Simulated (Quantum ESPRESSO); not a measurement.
**SnS: band edges, effective masses and transport**

Aim: where do the bands of SnS have their extrema, how heavy are electrons and holes, and what Seebeck coefficient follows?

Main program and level: Quantum ESPRESSO 7.5; DFT PBEsol, scalar-relativistic, plane waves, PseudoDojo norm-conserving pseudopotentials.

**Measured values to reproduce.**

“Anisotropic Behavior of Excitons in Single Crystal alpha-SnS” (2020, arxiv:2007.03449) reports for SnS, alpha-SnS, orthorhombic Pnma, by spectroscopic ellipsometry (single crystal, temperature-gradient growth, 27 K): band gap (fundamental direct gap E0 on the Gamma-X line (zigzag direction) …) about 1.39 eV [direct critical-point energy; the fundamental gap is indirect and lower].

**1. Starting point**

It takes space group Pnma (No. 62, orthorhombic). The conventional cell has a = 11.200 Å, b = 3.987 Å, c = 4.334 Å, α = 90.00°, β = 90.00°, γ = 90.00°. Sn has 3 S at 2.63 to 2.67 Å nearest. S has 3 Sn at 2.63 to 2.67 Å nearest. Farther neighbours and most contacts between anions are not listed.

Coordinates:

```cif
data_structure
_symmetry_space_group_name_H-M 'P 1'
_symmetry_Int_Tables_number 1
_cell_length_a 11.2000
_cell_length_b 3.9870
_cell_length_c 4.3340
_cell_angle_alpha 90.000
_cell_angle_beta 90.000
_cell_angle_gamma 90.000
_cell_volume 193.53
loop_
_atom_site_label
_atom_site_type_symbol
_atom_site_fract_x
_atom_site_fract_y
_atom_site_fract_z
_atom_site_occupancy
Sn1 Sn 0.11940 0.25000 0.11980 1
Sn2 Sn 0.38060 0.75000 0.61980 1
Sn3 Sn 0.61940 0.25000 0.38020 1
Sn4 Sn 0.88060 0.75000 0.88020 1
S5 S 0.85080 0.25000 0.47930 1
S6 S 0.64920 0.75000 0.97930 1
S7 S 0.35080 0.25000 0.02070 1
S8 S 0.14920 0.75000 0.52070 1
```

**2. A first look on a coarse mesh**

A cheap first run: it tells metal from semiconductor and sets the mesh and the occupations of what follows.

Contents of probe.in:

```
 &control
    calculation='scf',
    prefix='x',
    outdir='./tmp',
    pseudo_dir='./pseudo',
    tprnfor=.true.,
    tstress=.true.,
    verbosity='high',
 /
 &system
    ibrav=0,
    nat=8,
    ntyp=2,
    ecutwfc=72.0,
    occupations='smearing',
    smearing='gaussian',
    degauss=0.01,
 /
 &electrons
    conv_thr=1.0d-07,
    mixing_beta=0.7,
    electron_maxstep=100,
 /
ATOMIC_SPECIES
 Sn    118.7100  Sn.upf
 S      32.0600  S.upf
CELL_PARAMETERS angstrom
    11.200000000    0.000000000    0.000000000
     0.000000000    3.987000000    0.000000000
     0.000000000    0.000000000    4.334000000
ATOMIC_POSITIONS crystal
 Sn     0.119400000   0.250000000   0.119800000
 Sn     0.380600000   0.750000000   0.619800000
 Sn     0.619400000   0.250000000   0.380200000
 Sn     0.880600000   0.750000000   0.880200000
 S      0.850800000   0.250000000   0.479300000
 S      0.649200000   0.750000000   0.979300000
 S      0.350800000   0.250000000   0.020700000
 S      0.149200000   0.750000000   0.520700000
K_POINTS automatic
 2 4 4 0 0 0
```

Run with:

```
$ OMP_NUM_THREADS=1 mpirun -n 4 pw.x -nk 4 -in probe.in > probe.out
```

What it wrote:

```text
Program PWSCF v.7.5

     This program is part of the open-source Quantum ESPRESSO suite
     for quantum simulation of materials; please cite
         "P. Giannozzi et al., J. Phys.:Condens. Matter 21 395502 (2009);
         "P. Giannozzi et al., J. Phys.:Condens. Matter 29 465901 (2017);
         "P. Giannozzi et al., J. Chem. Phys. 152 154105 (2020);
     in publications or presentations arising from this work. More details at

     Message from routine setup:
     using ibrav=0 with symmetry is DISCOURAGED, use correct ibrav instead

     G-vector sticks info
     --------------------
     sticks:   dense  smooth     PW     G-vecs:    dense   smooth      PW
     Sum        3663    3663   1045               107779   107779   16415

     Using Slab Decomposition

     bravais-lattice index     =            0
     lattice parameter (alat)  =      21.1649  a.u.
     unit-cell volume          =    1306.0198 (a.u.)^3
     number of atoms/cell      =            8
     number of atomic types    =            2
     number of electrons       =        80.00
     number of Kohn-Sham states=           48
     kinetic-energy cutoff     =      72.0000  Ry
     charge density cutoff     =     288.0000  Ry
     scf convergence threshold =      1.0E-07
     mixing beta               =       0.7000
     number of iterations used =            8  plain     mixing
     Exchange-correlation= PBESOL
                           (   1   4  10   8   0   0   0)

     celldm(1)=  21.164933  celldm(2)=   0.000000  celldm(3)=   0.000000
     celldm(4)=   0.000000  celldm(5)=   0.000000  celldm(6)=   0.000000

     crystal axes: (cart. coord. in units of alat)
               a(1) = (   1.000000   0.000000   0.000000 )
               a(2) = (   0.000000   0.355982   0.000000 )
               a(3) = (   0.000000   0.000000   0.386964 )

     reciprocal axes: (cart. coord. in units 2 pi/alat)
               b(1) = (  1.000000  0.000000  0.000000 )
               b(2) = (  0.000000  2.809130  0.000000 )
               b(3) = (  0.000000  0.000000  2.584218 )

     PseudoPot. # 1 for Sn read from file:
     ./pseudo/Sn.upf
     Pseudo is Norm-conserving + core correction, Zval = 14.0
     Using radial grid of 1628 points,  6 beta functions with:
                l(1) =   0
                l(2) =   0
                l(3) =   1
                l(4) =   1
                l(5) =   2
                l(6) =   2

     PseudoPot. # 2 for S  read from file:
     ./pseudo/S.upf
     Pseudo is Norm-conserving + core correction, Zval =  6.0
     Using radial grid of 1146 points,  6 beta functions with:
                l(1) =   0
                l(2) =   0
                l(3) =   1
                l(4) =   1
                l(5) =   2
                l(6) =   2

     atomic species   valence    mass     pseudopotential
     Sn               14.00   118.71000     Sn( 1.00)
     S                 6.00    32.06000     S ( 1.00)

      8 Sym. Ops., with inversion, found ( 6 have fractional translation)

                                    s                        frac. trans.

      isym =  1     identity

 cryst.   s( 1) = (     1          0          0      )
                  (     0          1          0      )
                  (     0          0          1      )

 cart.    s( 1) = (  1.0000000  0.0000000  0.0000000 )
                  (  0.0000000  1.0000000  0.0000000 )
                  (  0.0000000  0.0000000  1.0000000 )

      isym =  2     180 deg rotation - cart. axis [0,0,1]

 cryst.   s( 2) = (    -1          0          0      )    f =(  0.5000000 )
                  (     0         -1          0      )       (  0.0000000 )
                  (     0          0          1      )       ( -0.5000000 )

 cart.    s( 2) = ( -1.0000000  0.0000000  0.0000000 )    f =(  0.5000000 )
                  (  0.0000000 -1.0000000  0.0000000 )       (  0.0000000 )
                  (  0.0000000  0.0000000  1.0000000 )       ( -0.1934821 )

      isym =  3     180 deg rotation - cart. axis [0,1,0]

 cryst.   s( 3) = (    -1          0          0      )    f =(  0.0000000 )
                  (     0          1          0      )       ( -0.5000000 )
                  (     0          0         -1      )       (  0.0000000 )

 cart.    s( 3) = ( -1.0000000  0.0000000  0.0000000 )    f =(  0.0000000 )
                  (  0.0000000  1.0000000  0.0000000 )       ( -0.1779911 )
                  (  0.0000000  0.0000000 -1.0000000 )       (  0.0000000 )

      isym =  4     180 deg rotation - cart. axis [1,0,0]

 cryst.   s( 4) = (     1          0          0      )    f =(  0.5000000 )
                  (     0         -1          0      )       ( -0.5000000 )
                  (     0          0         -1      )       (  0.5000000 )

 cart.    s( 4) = (  1.0000000  0.0000000  0.0000000 )    f =(  0.5000000 )
                  (  0.0000000 -1.0000000  0.0000000 )       ( -0.1779911 )
                  (  0.0000000  0.0000000 -1.0000000 )       (  0.1934821 )

      isym =  5     inversion

 cryst.   s( 5) = (    -1          0          0      )
                  (     0         -1          0      )
                  (     0          0         -1      )

 cart.    s( 5) = ( -1.0000000  0.0000000  0.0000000 )
                  (  0.0000000 -1.0000000  0.0000000 )
                  (  0.0000000  0.0000000 -1.0000000 )

      isym =  6     inv. 180 deg rotation - cart. axis [0,0,1]

 cryst.   s( 6) = (     1          0          0      )    f =(  0.5000000 )
                  (     0          1          0      )       (  0.0000000 )
                  (     0          0         -1      )       (  0.5000000 )

 cart.    s( 6) = (  1.0000000  0.0000000  0.0000000 )    f =(  0.5000000 )
                  (  0.0000000  1.0000000  0.0000000 )       (  0.0000000 )
                  (  0.0000000  0.0000000 -1.0000000 )       (  0.1934821 )

      isym =  7     inv. 180 deg rotation - cart. axis [0,1,0]

 cryst.   s( 7) = (     1          0          0      )    f =(  0.0000000 )
                  (     0         -1          0      )       ( -0.5000000 )
                  (     0          0          1      )       (  0.0000000 )

 cart.    s( 7) = (  1.0000000  0.0000000  0.0000000 )    f =(  0.0000000 )
                  (  0.0000000 -1.0000000  0.0000000 )       ( -0.1779911 )
                  (  0.0000000  0.0000000  1.0000000 )       (  0.0000000 )

      isym =  8     inv. 180 deg rotation - cart. axis [1,0,0]

 cryst.   s( 8) = (    -1          0          0      )    f =(  0.5000000 )
                  (     0          1          0      )       ( -0.5000000 )
[...]
k = 0.0000 0.7023-1.2921 ( 13480 PWs)   bands (ev):

[...]
occupation numbers
[...]
k = 0.0000-1.4046 0.0000 ( 13452 PWs)   bands (ev):

[...]
occupation numbers
[...]
k = 0.0000-1.4046 0.6461 ( 13506 PWs)   bands (ev):

[...]
occupation numbers
[...]
k = 0.0000-1.4046-1.2921 ( 13480 PWs)   bands (ev):

[...]
occupation numbers
[...]
k =-0.5000 0.0000 0.0000 ( 13394 PWs)   bands (ev):

[...]
occupation numbers
[...]
k =-0.5000 0.0000 0.6461 ( 13470 PWs)   bands (ev):

[...]
occupation numbers
[...]
k =-0.5000 0.0000-1.2921 ( 13500 PWs)   bands (ev):

[...]
occupation numbers
[...]
k =-0.5000 0.7023 0.0000 ( 13456 PWs)   bands (ev):

[...]
occupation numbers
[...]
k =-0.5000 0.7023 0.6461 ( 13462 PWs)   bands (ev):

[...]
occupation numbers
[...]
k =-0.5000 0.7023-1.2921 ( 13484 PWs)   bands (ev):

[...]
occupation numbers
[...]
k =-0.5000-1.4046 0.0000 ( 13476 PWs)   bands (ev):

[...]
occupation numbers
[...]
k =-0.5000-1.4046 0.6461 ( 13484 PWs)   bands (ev):

[...]
occupation numbers
[...]
k =-0.5000-1.4046-1.2921 ( 13488 PWs)   bands (ev):

[...]
4.4098   4.4098   4.4098   4.4098   6.6781   6.6781   6.6781   6.6781
    10.9035  10.9035  10.9035  10.9035  12.8058  12.8058  12.8058  12.8058

     occupation numbers
     1.0000   1.0000   1.0000   1.0000   1.0000   1.0000   1.0000   1.0000
     1.0000   1.0000   1.0000   1.0000   1.0000   1.0000   1.0000   1.0000
     1.0000   1.0000   1.0000   1.0000   1.0000   1.0000   1.0000   1.0000
     1.0000   1.0000   1.0000   1.0000   1.0000   1.0000   1.0000   1.0000
     1.0000   1.0000   1.0000   1.0000   1.0000   1.0000   1.0000   1.0000
     0.0000   0.0000   0.0000   0.0000   0.0000   0.0000   0.0000   0.0000

     the Fermi energy is     8.7342 ev

!    total energy              =    -717.45985756 Ry
     estimated scf accuracy    <       0.00000003 Ry
     smearing contrib. (-TS)   =      -0.00000001 Ry
     internal energy E=F+TS    =    -717.45985756 Ry

     The total energy is F=E-TS. E is the sum of the following terms:
     one-electron contribution =    -226.05181448 Ry
     hartree contribution      =     160.61436896 Ry
     xc contribution           =    -199.60366378 Ry
     ewald contribution        =    -452.41874825 Ry

     convergence has been achieved in   8 iterations

     Forces acting on atoms (cartesian axes, Ry/au):

     atom    1 type  1   force =    -0.00113807   -0.00000000   -0.00114248
     atom    2 type  1   force =     0.00113807    0.00000000   -0.00114248
     atom    3 type  1   force =    -0.00113807    0.00000000    0.00114248
     atom    4 type  1   force =     0.00113807    0.00000000    0.00114248
     atom    5 type  2   force =     0.00380666    0.00000000   -0.00131892
     atom    6 type  2   force =    -0.00380666    0.00000000   -0.00131892
     atom    7 type  2   force =     0.00380666    0.00000000    0.00131892
     atom    8 type  2   force =    -0.00380666    0.00000000    0.00131892
     The non-local contrib.  to forces
     atom    1 type  1   force =     0.37977619    0.00000000    0.29563396
     atom    2 type  1   force =    -0.37977619    0.00000000    0.29563396
     atom    3 type  1   force =     0.37977619    0.00000000   -0.29563396
     atom    4 type  1   force =    -0.37977619    0.00000000   -0.29563396
     atom    5 type  2   force =    -0.08562647    0.00000000    0.07385123
     atom    6 type  2   force =     0.08562647    0.00000000    0.07385123
     atom    7 type  2   force =    -0.08562647    0.00000000   -0.07385123
     atom    8 type  2   force =     0.08562647    0.00000000   -0.07385123
     The ionic contribution  to forces
[...]
The local contribution  to forces
[...]
The core correction contribution to forces
[...]
The Hubbard contrib.    to forces
[...]
The SCF correction term to forces
     atom    1 type  1   force =     0.00036428    0.00000000    0.00012819
     atom    2 type  1   force =    -0.00036428    0.00000000    0.00012819
     atom    3 type  1   force =     0.00036428    0.00000000   -0.00012819
     atom    4 type  1   force =    -0.00036428    0.00000000   -0.00012819
     atom    5 type  2   force =    -0.00011290   -0.00000000    0.00001800
     atom    6 type  2   force =     0.00011290   -0.00000000    0.00001800
     atom    7 type  2   force =    -0.00011290   -0.00000000   -0.00001800
     atom    8 type  2   force =     0.00011290   -0.00000000   -0.00001800

     Total force =     0.008679     Total SCF correction =     0.000805

     Computing stress (Cartesian axis) and pressure

          total   stress  (Ry/bohr**3)                   (kbar)     P=       -6.25
  -0.00001095   0.00000000   0.00000000           -1.61        0.00        0.00
   0.00000000  -0.00003849   0.00000000            0.00       -5.66        0.00
   0.00000000   0.00000000  -0.00007798            0.00        0.00      -11.47

     kinetic stress (kbar)  30530.33      0.00      0.00
                                0.00  30471.49      0.00
                                0.00      0.00  30517.53

     local   stress (kbar)  -1396.17      0.00     -0.00
                                0.00  -1983.29     -0.00
                               -0.00     -0.00   1513.64

     nonloc. stress (kbar) -14177.07      0.00      0.00
                                0.00 -14206.43      0.00
                                0.00      0.00 -14205.59

     hartree stress (kbar)   6334.77     -0.00      0.00
                               -0.00   6567.25      0.00
                                0.00      0.00   5188.97

     exc-cor stress (kbar)   8370.28      0.00      0.00
                                0.00   8369.99     -0.00
                                0.00     -0.00   8369.60

     corecor stress (kbar) -13108.89     -0.00      0.00
                               -0.00 -13108.04      0.00
                                0.00      0.00 -13108.42

     ewald   stress (kbar) -16554.87      0.00      0.00
                                0.00 -16116.64      0.00
                                0.00      0.00 -18287.21

     hubbard stress (kbar)      0.00      0.00      0.00
                                0.00      0.00      0.00
                                0.00      0.00      0.00

     DFT-D   stress (kbar)      0.00      0.00      0.00
[...]
XDM     stress (kbar)      0.00      0.00      0.00
[...]
dft-nl  stress (kbar)      0.00      0.00      0.00
                                0.00      0.00      0.00
                                0.00      0.00      0.00

     TS-vdW  stress (kbar)      0.00      0.00      0.00
                                0.00      0.00      0.00
                                0.00      0.00      0.00

     MDB     stress (kbar)      0.00      0.00      0.00
                                0.00      0.00      0.00
                                0.00      0.00      0.00

     3D-RISM stress (kbar)      0.00      0.00      0.00
                                0.00      0.00      0.00
                                0.00      0.00      0.00

     Writing all to output data dir ./tmp/x.save/ :
     XML data file, charge density, pseudopotentials, collected wavefunctions

   JOB DONE.
```

Wall time 53 s (4 MPI ranks of Arm Neoverse V2, shared host); peak memory 0.23 GiB; 3.5 min of CPU time.

A gap read on the k-mesh alone can miss the band edges.

This step gave:

- free energy: -9761.5387 eV
- energy per atom: -1220.1923 eV
- volume per atom: 24.19 Å³
- pressure: -0.6247 GPa
- gap on the ground-state mesh: 0.9228 eV

Force by atom:

```csv
atom,x (eV/Å),y (eV/Å),z (eV/Å),size
Sn1,-0.029,0.000,-0.029,0.041
Sn2,0.029,0.000,-0.029,0.041
Sn3,-0.029,0.000,0.029,0.041
Sn4,0.029,0.000,0.029,0.041
S5,0.098,0.000,-0.034,0.104
S6,-0.098,0.000,-0.034,0.104
S7,0.098,0.000,0.034,0.104
S8,-0.098,0.000,0.034,0.104
```

The cell starts near rest (-0.6 GPa), and the mesh shows a gap of 0.92 eV.

(Continued in part 2 of 5.)

[Launcher and loader lines and one remark on files are left out of these logs.]

[Logs are printed without paths, hosts, clocks, repeated set-up lines and the standing remarks that a program may print on its own settings, such as how far it seeks lower states.]

[Hosts, paths, dates, database ids (printed as entryN), source tags and the programs' standing remarks are cut or masked in the printed files.]
